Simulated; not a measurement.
# HfO2 (Fm-3m): mode 7 T2g against volume, fitted and tested on a withheld row

System: HfO2 (Fm-3m), 2 O and 1 Hf in the cell. From the study “HfO2 (Fm-3m): zone-centre modes under pressure”.

Method: DFT LDA, scalar-relativistic, plane waves, PAW; PAW set soft_1. Settings shared by all rows: cutoff 420 eV. These are harmonic frequencies at zero temperature: anharmonic shifts, linewidths and thermal expansion are left out. Spin-orbit coupling is left out, which can matter for the heavy elements here. The PAW files were made for PBE; the program adapts parts of them to the functional of the run, but their partial waves stay those of PBE, an approximation that was not tested in this session. Only the zone centre was solved, so an instability at another wavevector cannot show here.

Without the LO-TO term; each mode is tracked from rest by its pattern, and modes that stay within 0.3 cm⁻¹ of each other stand once; shape and atoms are relaxed in each cell where symmetry leaves them free.

Results; the value marked ? is withheld:

| volume (Å³/atom) | mode 7 T2g (cm⁻¹) |
| --- | --- |
| 9.3847 | 696.7 |
| 9.5933 | 674.9 |
| 9.8018 | 654.1 |
| 10.01 | 634.0 |
| 10.219 | 614.9 |
| 10.323 | 605.6 |
| 10.427 | 596.5 |
| 10.636 | 578.8 |
| 10.845 | 561.8 |
| 11.053 | ? |

Fit the rows given and predict the mode 7 T2g at volume = 11.053 Å³/atom.

**Law.** A mode obeys ln ω = const − γ ln V where its Grüneisen parameter γ is constant; over this range γ drifts, so a cubic in u = ln(V/10.323) is fitted. In symbols, ln ω = c0 + c1 u + c2 u² + c3 u³, with mode 7 T2g in cm⁻¹.

**Fit.** Least squares on 9 rows gives c0 = 6.4062, c1 = -1.5039, c2 = -0.36401 and c3 = -0.22354.

```csv
volume (Å³/atom),ln ω,computed,fit,computed − fit
9.3847,6.5464,696.7,696.73,-0.03
9.5933,6.5146,674.9,674.91,-0.01
9.8018,6.4833,654.1,654.04,0.06
10.01,6.4520,634.0,634.07,-0.07
10.219,6.4215,614.9,614.86,0.04
10.323,6.4062,605.6,605.59,0.01
10.427,6.3911,596.5,596.51,-0.01
10.636,6.3610,578.8,578.79,0.01
10.845,6.3311,561.8,561.77,0.03
```

At u = 0 the slope gives γ = −c1 = 1.5, and γ changes by −2 c2 = 0.728 per unit of ln V.

**Prediction.** At volume = 11.053 Å³/atom, the fit gives ln ω = 6.3017, so the law predicts 545.48 cm⁻¹. The computed value is 545.5 cm⁻¹, within one unit of its last digit of the prediction. The row lies beyond the fitted rows, so this is an extrapolation.

Wall times in the study that this comes from, which may hold more runs than are used here (LDA, HfO2, 3 atoms, cutoff 420 eV), all on 4 threads of Arm Neoverse V1, shared host:

| run | k-mesh | runs | wall time |
| --- | --- | --- | --- |
| cell relaxation | 6×6×6 | 1 | 2 s |
| cell relaxation | 8×8×8 | 2 | 1.6 to 2.1 s each |
| DFPT phonons and Raman tensors | 8×8×8 | 1 | 3.1 min |
| SCF | 8×8×8 | 9 | 0.64 to 0.69 s each |
| DFPT phonons | 8×8×8 | 9 | 11 to 22 s each |

[Logs are printed without paths, hosts, clocks, repeated set-up lines and the standing remarks that a program may print on its own settings, such as how far it seeks lower states.]

[Hosts, paths, dates, database ids (printed as entryN), source tags and the programs' standing remarks are cut or masked in the printed files.]
